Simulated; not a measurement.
# SiBi2O5 (Cmc2_1): H_O, q = +2

Wanted: the geometry of H_O at charge +2 in SiBi2O5 (Cmc2_1), and the states that it brings. We take a cell of 64 host atoms with 1 O taken out and 1 H put in.

Main program and level: unnamed code; plane-wave PAW DFT, PBEsol; relaxation and single points of a defect supercell at fixed charge in a uniform background.

This is a report of a sequence of runs, with most program output left out.

## Step 1: The structure

The cell holds 64 atoms: 8 Si, 16 Bi, 39 O and 1 H. Cell: a = 10.655 Å, b = 10.961 Å, c = 8.065 Å, α = 109.9°, β = 90.0°, γ = 90.0°. It derives from SiBi2O5 (space group Cmc2_1). Nearest the centre at fractional (0.492, 0.621, 0.501): H23 at 0.00 Å, Bi22 at 2.18 Å, Bi36 at 2.26 Å, Bi19 at 2.31 Å, Bi53 at 2.49 Å, O57 at 2.67 Å, O25 at 2.67 Å, O26 at 2.74 Å. The cell carries charge +2.

Known beforehand: the electronic dielectric constant, (4.57, 5.22, 5.26), and the static one, (17.71, 36.94, 38.67), computed on the host (DFPT, PBEsol).

The cell's shortest repeat is 8.1 Å.

Spin is on, and the cell's moment is fixed at 1 μB.

## Step 2: Relaxing the atoms, PBEsol

Each atom starts 0.08 Å or so off its site in a random direction. Forces are taken at one point at (¼, ¼, ¼). The cell holds 2 electrons fewer than the neutral one, with a uniform background that keeps it neutral on the whole. The electron count is odd, so at least one spin is unpaired; this run locks the moment at 1 μB.

qp2_M1.relax/input.yaml reads:

```yaml
crystal:
  lattice:
    - [0.0, 0.0, -10.65471664]
    - [0.0, 10.96114708, 0.0]
    - [7.58560183, -2.74028677, 0.0]
  atoms:
    - { symbol: Si, position: [0.09979306, 0.16058631, 0.0] }
    - { symbol: Si, position: [0.34979306, 0.33941369, 0.0] }
    - { symbol: Bi, position: [0.37758924, 0.02779022, 0.66926942] }
    - { symbol: Bi, position: [0.12758924, 0.47220978, 0.33073058] }
    - { symbol: Bi, position: [0.12758924, 0.30684449, 0.66926942] }
    - { symbol: Bi, position: [0.37758924, 0.19315551, 0.33073058] }
    - { symbol: O, position: [0.49242839, 0.1206775, 0.50094877] }
    - { symbol: O, position: [0.24242839, 0.3793225, 0.49905123] }
    - { symbol: O, position: [0.24242839, 0.12979689, 0.50094877] }
    - { symbol: O, position: [0.49242839, 0.37020311, 0.49905123] }
    - { symbol: O, position: [0.08770652, 0.04099567, 0.81619981] }
    - { symbol: O, position: [0.33770652, 0.45900433, 0.18380019] }
    - { symbol: O, position: [0.48575963, 0.26527088, 0.0] }
    - { symbol: O, position: [0.23575963, 0.23472912, 0.0] }
    - { symbol: O, position: [0.08770652, 0.13289577, 0.18380019] }
    - { symbol: O, position: [0.33770652, 0.36710423, 0.81619981] }
    - { symbol: Si, position: [0.09979306, 0.66058631, 0.0] }
    - { symbol: Si, position: [0.34979306, 0.83941369, 0.0] }
    - { symbol: Bi, position: [0.37758924, 0.52779022, 0.66926942] }
    - { symbol: Bi, position: [0.12758924, 0.97220978, 0.33073058] }
    - { symbol: Bi, position: [0.12758924, 0.80684449, 0.66926942] }
    - { symbol: Bi, position: [0.37758924, 0.69315551, 0.33073058] }
    - { symbol: H, position: [0.49242839, 0.6206775, 0.50094877] }
    - { symbol: O, position: [0.24242839, 0.8793225, 0.49905123] }
    - { symbol: O, position: [0.24242839, 0.62979689, 0.50094877] }
    - { symbol: O, position: [0.49242839, 0.87020311, 0.49905123] }
    - { symbol: O, position: [0.08770652, 0.54099567, 0.81619981] }
    - { symbol: O, position: [0.33770652, 0.95900433, 0.18380019] }
    - { symbol: O, position: [0.48575963, 0.76527088, 0.0] }
    - { symbol: O, position: [0.23575963, 0.73472912, 0.0] }
    - { symbol: O, position: [0.08770652, 0.63289577, 0.18380019] }
    - { symbol: O, position: [0.33770652, 0.86710423, 0.81619981] }
    - { symbol: Si, position: [0.59979306, 0.16058631, 0.0] }
    - { symbol: Si, position: [0.84979306, 0.33941369, 0.0] }
    - { symbol: Bi, position: [0.87758924, 0.02779022, 0.66926942] }
    - { symbol: Bi, position: [0.62758924, 0.47220978, 0.33073058] }
    - { symbol: Bi, position: [0.62758924, 0.30684449, 0.66926942] }
    - { symbol: Bi, position: [0.87758924, 0.19315551, 0.33073058] }
    - { symbol: O, position: [0.99242839, 0.1206775, 0.50094877] }
    - { symbol: O, position: [0.74242839, 0.3793225, 0.49905123] }
    - { symbol: O, position: [0.74242839, 0.12979689, 0.50094877] }
    - { symbol: O, position: [0.99242839, 0.37020311, 0.49905123] }
    - { symbol: O, position: [0.58770652, 0.04099567, 0.81619981] }
    - { symbol: O, position: [0.83770652, 0.45900433, 0.18380019] }
    - { symbol: O, position: [0.98575963, 0.26527088, 0.0] }
    - { symbol: O, position: [0.73575963, 0.23472912, 0.0] }
    - { symbol: O, position: [0.58770652, 0.13289577, 0.18380019] }
    - { symbol: O, position: [0.83770652, 0.36710423, 0.81619981] }
    - { symbol: Si, position: [0.59979306, 0.66058631, 0.0] }
    - { symbol: Si, position: [0.84979306, 0.83941369, 0.0] }
    - { symbol: Bi, position: [0.87758924, 0.52779022, 0.66926942] }
    - { symbol: Bi, position: [0.62758924, 0.97220978, 0.33073058] }
    - { symbol: Bi, position: [0.62758924, 0.80684449, 0.66926942] }
    - { symbol: Bi, position: [0.87758924, 0.69315551, 0.33073058] }
    - { symbol: O, position: [0.99242839, 0.6206775, 0.50094877] }
    - { symbol: O, position: [0.74242839, 0.8793225, 0.49905123] }
    - { symbol: O, position: [0.74242839, 0.62979689, 0.50094877] }
    - { symbol: O, position: [0.99242839, 0.87020311, 0.49905123] }
    - { symbol: O, position: [0.58770652, 0.54099567, 0.81619981] }
    - { symbol: O, position: [0.83770652, 0.95900433, 0.18380019] }
    - { symbol: O, position: [0.98575963, 0.76527088, 0.0] }
    - { symbol: O, position: [0.73575963, 0.73472912, 0.0] }
    - { symbol: O, position: [0.58770652, 0.63289577, 0.18380019] }
    - { symbol: O, position: [0.83770652, 0.86710423, 0.81619981] }
  host:
    repeats: [2, 2, 1]
    atoms:
      - { symbol: Si, position: [0.19958612, 0.32117263, 0.0] }
      - { symbol: Si, position: [0.69958612, 0.67882737, 0.0] }
      # ... 14 more atoms of the perfect host
total_charge: 2
basis:
  ecutwfc: 420
  xc_grid: 2
hamiltonian:
  xc: pbesol
kpoints:
  mp_grid: { grid: [1, 1, 1], shift: [0.25, 0.25, 0.25] }
magnetization:
  spin_polarized: true
  initial_magnetization: 1
  spin_locking: { lock_magnetization: hard }
scf:
  occupations: { method: fixed }
  max_iter: 100
output:
  forces: true
  charged_corrections:
    epsilon: [4.57, 5.22, 5.26]
    static_epsilon: [17.71, 36.94, 38.67]
    defect_position: [0.492498, 0.619727, 0.500303]
relax:
  f_tol: 0.02
  max_steps: 80
  random_displacement: { amplitude: 0.08, seed: 5930 }
checkpoint:
  write: "../qp2_M1.relax.run"
  compress: false
  write_wavefunctions: true
  write_every: 100000
```

Command:

```bash
dft run input.yaml --threads 4 --pin off --max-ram 6594MiB --backend cpu --events-out ev --progress --plain --runs-dir out
```

Run time: 2.9 min. Hardware: 4 threads of Intel Xeon 6975P-C (Granite Rapids), shared host; peak memory 3.2 GiB.

Step by step:

| step | energy less that of the first step (eV) | largest force component (eV/Å) |
| --- | --- | --- |
| 1 | 0.0000 | 5.3844 |
| 2 | -2.1791 | 3.5176 |
| 3 | -3.1504 | 0.4041 |
| 4 | -3.3360 | 0.2539 |
| 5 | -3.3556 | 0.1827 |
| 6 | -3.3672 | 0.0544 |
| 7 | -3.3548 | 0.1145 |
| 8 | -3.3723 | 0.0518 |
| 9 | -3.3723 | 0.0645 |
| 10 | -3.3743 | 0.0318 |
| 11 | -3.3750 | 0.0216 |
| 12 | -3.3750 | 0.0212 |
| 13 | -3.3752 | 0.0070 |

Relaxation step 7 was tried and not accepted.

The atoms that moved most (Å, from the sites as typed, ahead of the random displacement, the mean shift of all atoms taken out):

| atom | dx | dy | dz | length |
| --- | --- | --- | --- | --- |
| H23 | -0.178 | 0.024 | 0.072 | 0.194 |
| Bi19 | 0.096 | -0.130 | 0.040 | 0.166 |
| Bi53 | 0.100 | 0.094 | -0.071 | 0.155 |
| Bi36 | -0.063 | 0.006 | -0.093 | 0.112 |
| O44 | -0.014 | -0.007 | 0.091 | 0.092 |
| O64 | 0.031 | 0.043 | 0.070 | 0.088 |
| O57 | 0.012 | 0.019 | 0.078 | 0.082 |
| O16 | 0.029 | 0.064 | 0.000 | 0.071 |

The largest force component ends at 0.0070 eV/Å, within the tolerance of 0.02 eV/Å. The energy fell by 3.38 eV, counted from the randomly displaced start.

Neighbours of H23 at the end:

| atom | distance (Å) |
| --- | --- |
| Bi22 | 1.987 |
| Bi36 | 2.312 |
| Bi19 | 2.548 |
| O25 | 2.580 |
| O57 | 2.666 |
| O63 | 2.670 |
| O26 | 2.695 |
| O10 | 2.735 |
| Bi53 | 2.766 |

## Step 3: Single point

This run also reports how far each state near the gap is spread, and the spin density at the nuclei.

qp2_M1.point/input.yaml reads:

```yaml
crystal:
  checkpoint: "../qp2_M1.relax.run"
  host: checkpoint
total_charge: 2
basis:
  ecutwfc: 420
  xc_grid: 2
hamiltonian:
  xc: pbesol
kpoints:
  mp_grid: { grid: [1, 1, 1], shift: [0.25, 0.25, 0.25] }
magnetization:
  spin_polarized: true
  initial_magnetization: 1
  spin_locking: { lock_magnetization: hard }
scf:
  occupations: { method: fixed }
  max_iter: 100
output:
  forces: true
  eigenvalues: true
  charged_corrections:
    epsilon: [4.57, 5.22, 5.26]
    static_epsilon: [17.71, 36.94, 38.67]
    defect_position: [0.492498, 0.619727, 0.500303]
  eigenstates: { localisation: true }
  populations: true
  efg: {}
checkpoint:
  read: "../qp2_M1.relax.run"
  write: "../qp2_M1.point.run"
  compress: false
  write_wavefunctions: false
  write_every: 100000
```

Elapsed: 16 s, on 4 threads; peak memory 2.8 GiB; 59 s of CPU time.

From eigenstates.tsv, first k-point; energies on the run's zero. The participation number counts the atoms that a state is spread over, of 64; bands count from 0.

| spin | band | energy (eV) | occupation | participation | largest share on | share |
| --- | --- | --- | --- | --- | --- | --- |
| down | 246 | 7.944 | 1.00 | 30.5 | O32 | 0.07 |
| down | 247 | 8.003 | 1.00 | 36.4 | O59 | 0.05 |
| down | 248 | 8.033 | 1.00 | 39.5 | O11 | 0.05 |
| down | 249 | 8.079 | 1.00 | 39.0 | O26 | 0.05 |
| down | 250 | 8.139 | 1.00 | 33.0 | O42 | 0.07 |
| down | 251 | 8.169 | 1.00 | 35.5 | O24 | 0.06 |
| down | 252 | 8.237 | 0.00 | 40.9 | O58 | 0.05 |
| down | 253 | 11.602 | 0.00 | 45.5 | Bi19 | 0.05 |
| down | 254 | 11.810 | 0.00 | 19.1 | Bi22 | 0.14 |
| down | 255 | 12.038 | 0.00 | 24.3 | Bi19 | 0.12 |
| down | 256 | 12.342 | 0.00 | 36.6 | Bi54 | 0.06 |
| up | 247 | 7.963 | 1.00 | 36.8 | O59 | 0.05 |
| up | 248 | 8.003 | 1.00 | 39.8 | O11 | 0.06 |
| up | 249 | 8.048 | 1.00 | 38.9 | O26 | 0.05 |
| up | 250 | 8.097 | 1.00 | 36.6 | O42 | 0.06 |
| up | 251 | 8.123 | 1.00 | 38.7 | O24 | 0.05 |
| up | 252 | 8.172 | 1.00 | 43.0 | O7 | 0.04 |
| up | 253 | 11.590 | 0.00 | 45.8 | Bi19 | 0.05 |
| up | 254 | 11.800 | 0.00 | 19.0 | Bi22 | 0.14 |
| up | 255 | 12.026 | 0.00 | 24.5 | Bi19 | 0.12 |
| up | 256 | 12.329 | 0.00 | 36.7 | Bi54 | 0.06 |
| up | 257 | 12.502 | 0.00 | 42.6 | Bi6 | 0.05 |

Under PBEsol at one point at (¼, ¼, ¼), the highest filled state is spin up, spread over 43 of 64 atoms, and the lowest empty one, 0.07 eV above it, is spin down, spread over 41 of 64 atoms.

Valence electrons by atom (Löwdin), nearest atoms first, with the excess over far atoms of the same element, which can also hold differences between inequivalent host sites (the log counts sites from 0):

| atom | distance from the centre (Å) | electrons | excess |
| --- | --- | --- | --- |
| H23 | 0.20 | 1.203 | - |
| Bi22 | 2.15 | 13.671 | 0.146 |
| Bi36 | 2.35 | 13.567 | 0.041 |
| Bi19 | 2.47 | 13.547 | 0.021 |
| O57 | 2.59 | 6.763 | -0.020 |
| Bi53 | 2.63 | 13.538 | 0.013 |
| O25 | 2.65 | 6.764 | -0.019 |
| O26 | 2.71 | 6.756 | -0.028 |

The largest moments in the atoms' spheres: O58 0.05, O39 0.04, O7 0.04, O55 0.04, O28 0.03, O60 0.03 μB.

Contact couplings A = (2/3) μ0 ge μB gN μN ρs / (2S h), for each element's most abundant magnetic isotope:

| atom | isotope | distance from the centre (Å) | contact spin density (e/Å³) | A (MHz) |
| --- | --- | --- | --- | --- |
| Bi20 | 209Bi | 5.93 | 19.9 | 2159.3 |
| Bi52 | 209Bi | 4.73 | 14.9 | 1616.6 |
| Bi21 | 209Bi | 4.35 | 12.2 | 1323.0 |
| Bi4 | 209Bi | 4.23 | 12.1 | 1307.8 |
| Bi35 | 209Bi | 5.93 | 11.0 | 1190.6 |
| Bi5 | 209Bi | 5.71 | 9.29 | 1006.3 |
| Bi37 | 209Bi | 4.35 | 9.09 | 984.3 |
| Bi53 | 209Bi | 2.63 | 6.63 | 718.2 |
| Bi38 | 209Bi | 6.04 | 6.58 | 713.0 |
| Bi6 | 209Bi | 4.57 | 6.57 | 711.6 |

## Step 4: One more run at this charge

The first relaxation is repeated from another random start, with a change in its input.

qp2_M1.try2/input.yaml reads:

```yaml
crystal:
  lattice:
    - [0.0, 0.0, -10.65471664]
    - [0.0, 10.96114708, 0.0]
    - [7.58560183, -2.74028677, 0.0]
  atoms:
    - { symbol: Si, position: [0.09979306, 0.16058631, 0.0] }
    - { symbol: Si, position: [0.34979306, 0.33941369, 0.0] }
[... 7 atom lines left out ...]
    - { symbol: O, position: [0.49242839, 0.37020311, 0.49905123] }
[... 1 atom line left out ...]
    - { symbol: O, position: [0.33770652, 0.45900433, 0.18380019] }
[... 6 atom lines left out ...]
    - { symbol: Bi, position: [0.37758924, 0.52779022, 0.66926942] }
[... 2 atom lines left out ...]
    - { symbol: Bi, position: [0.37758924, 0.69315551, 0.33073058] }
    - { symbol: H, position: [0.49242839, 0.6206775, 0.50094877] }
[... 1 atom line left out ...]
    - { symbol: O, position: [0.24242839, 0.62979689, 0.50094877] }
    - { symbol: O, position: [0.49242839, 0.87020311, 0.49905123] }
[... 9 atom lines left out ...]
    - { symbol: Bi, position: [0.62758924, 0.47220978, 0.33073058] }
[... 16 atom lines left out ...]
    - { symbol: Bi, position: [0.62758924, 0.80684449, 0.66926942] }
[... 3 atom lines left out ...]
    - { symbol: O, position: [0.74242839, 0.62979689, 0.50094877] }
[... 1 atom line left out ...]
    - { symbol: O, position: [0.58770652, 0.54099567, 0.81619981] }
[... 3 atom lines left out ...]
    - { symbol: O, position: [0.58770652, 0.63289577, 0.18380019] }
    - { symbol: O, position: [0.83770652, 0.86710423, 0.81619981] }
  host:
    repeats: [2, 2, 1]
    atoms:
      - { symbol: Si, position: [0.19958612, 0.32117263, 0.0] }
      - { symbol: Si, position: [0.69958612, 0.67882737, 0.0] }
      # ... 14 more atoms of the perfect host
total_charge: 2
basis:
  ecutwfc: 420
  xc_grid: 2
hamiltonian:
  xc: pbesol
kpoints:
  mp_grid: { grid: [1, 1, 1], shift: [0.25, 0.25, 0.25] }
magnetization:
  spin_polarized: true
  initial_magnetization: 1
  spin_locking: { lock_magnetization: hard }
scf:
  occupations: { method: cold, width: 0.3 }
  max_iter: 100
output:
  forces: true
  charged_corrections:
    epsilon: [4.57, 5.22, 5.26]
    static_epsilon: [17.71, 36.94, 38.67]
    defect_position: [0.492498, 0.619727, 0.500303]
relax:
  f_tol: 0.02
  max_steps: 40
  random_displacement: { amplitude: 0.08, seed: 6029 }
```

Run time: 2.4 min. Hardware: 4 threads; peak memory 3 GiB.

The run converged with other settings, drawn as a test and not checked for convergence; the results below rest on the first set.

What was changed: wide smearing.

Its energy stands 0.115 eV above that of the sound run, in free energy, which holds the smearing's entropy term.

From the caveats of place-levels on the PBEsol run of this state at one point at (¼, ¼, ¼), each cut to its opening words:

- charge +2 (1 μB): how wide its charge is, is not read beside other atoms or cores, and a band state would take no correction
- charge +2 (1 μB): a band-filling correction moves a carrier to the host's band edge, which changes its energy by -0.293 eV
- charge +2 (1 μB): its displacements don't fall off away from the defect: farther atoms stand 0.044 Å off the host's places

## Step 5: Summary of results

| Item | Value |
| --- | --- |
| charge | +2 |
| total moment | 1.00 μB, locked in the input |
| energy gained in the first finished relaxation of this state as set up | 3.38 eV, from the randomly displaced start |
| largest displacement from the ideal sites | 0.19 Å |
| neighbours of H23 | Bi 1.99, Bi 2.31, Bi 2.55, O 2.58, O 2.67, O 2.67, O 2.70 Å |
| move of H23 off its site | 0.19 Å |
| highest filled state at the first k-point | spin up, spread over 43 of 64 atoms |
| lowest empty state at the first k-point | 0.07 eV above it, spin down, spread over 41 of 64 atoms |
| largest moment in an atom's sphere | 0.05 μB on O58; 1 other comes within a tenth of that |

**Reading.** At charge +2 the cell relaxes by 3.38 eV from its start (a figure that depends in part on that start) in its first finished relaxation; after the last one (PBEsol) atoms stand up to 0.19 Å from the ideal sites; at the first k-point the highest filled state is spread over 43 of 64 atoms and the lowest empty one lies 0.07 eV above it. place-levels (PBEsol) holds charge +2 at 1 μB, and puts (+2/+1) at -0.01 eV (with band filling) above the valence top, with a gap of 2.71 eV. The energy fell by 3.375 eV from the randomly displaced start; against the sites as typed, H23 ends farthest off, by 0.19 Å, once the mean shift is taken out. Under PBEsol at one point at (¼, ¼, ¼), the place-levels run that reads this state adds a band-filling term of -0.29 eV, which it does where it finds carriers beyond a band edge of the host. Under PBEsol the spin or a carrier reads as spread out; as far as it is, those hyperfine couplings shrink as the cell grows and aren't those of a centre alone. Limits: one k-point off the zone centre stands for the whole zone; the images are only 8.1 Å apart; PBEsol makes the gap too small and tends to spread out bound carriers; spin–orbit coupling, which can matter with heavy atoms, is left out.

[Logs are printed without paths, hosts, clocks, repeated set-up lines and the standing remarks that a program may print on its own settings, such as how far it seeks lower states.]

[Hosts, paths, dates, database ids (printed as entryN), source tags and the programs' standing remarks are cut or masked in the printed files.]

[A defect's name tells the site on which it was built; relaxed atoms can leave that site.]

[For some hosts the program warned that the k-mesh of the response run may be too coarse for force constants and the static dielectric constant; such warnings are not shown here.]
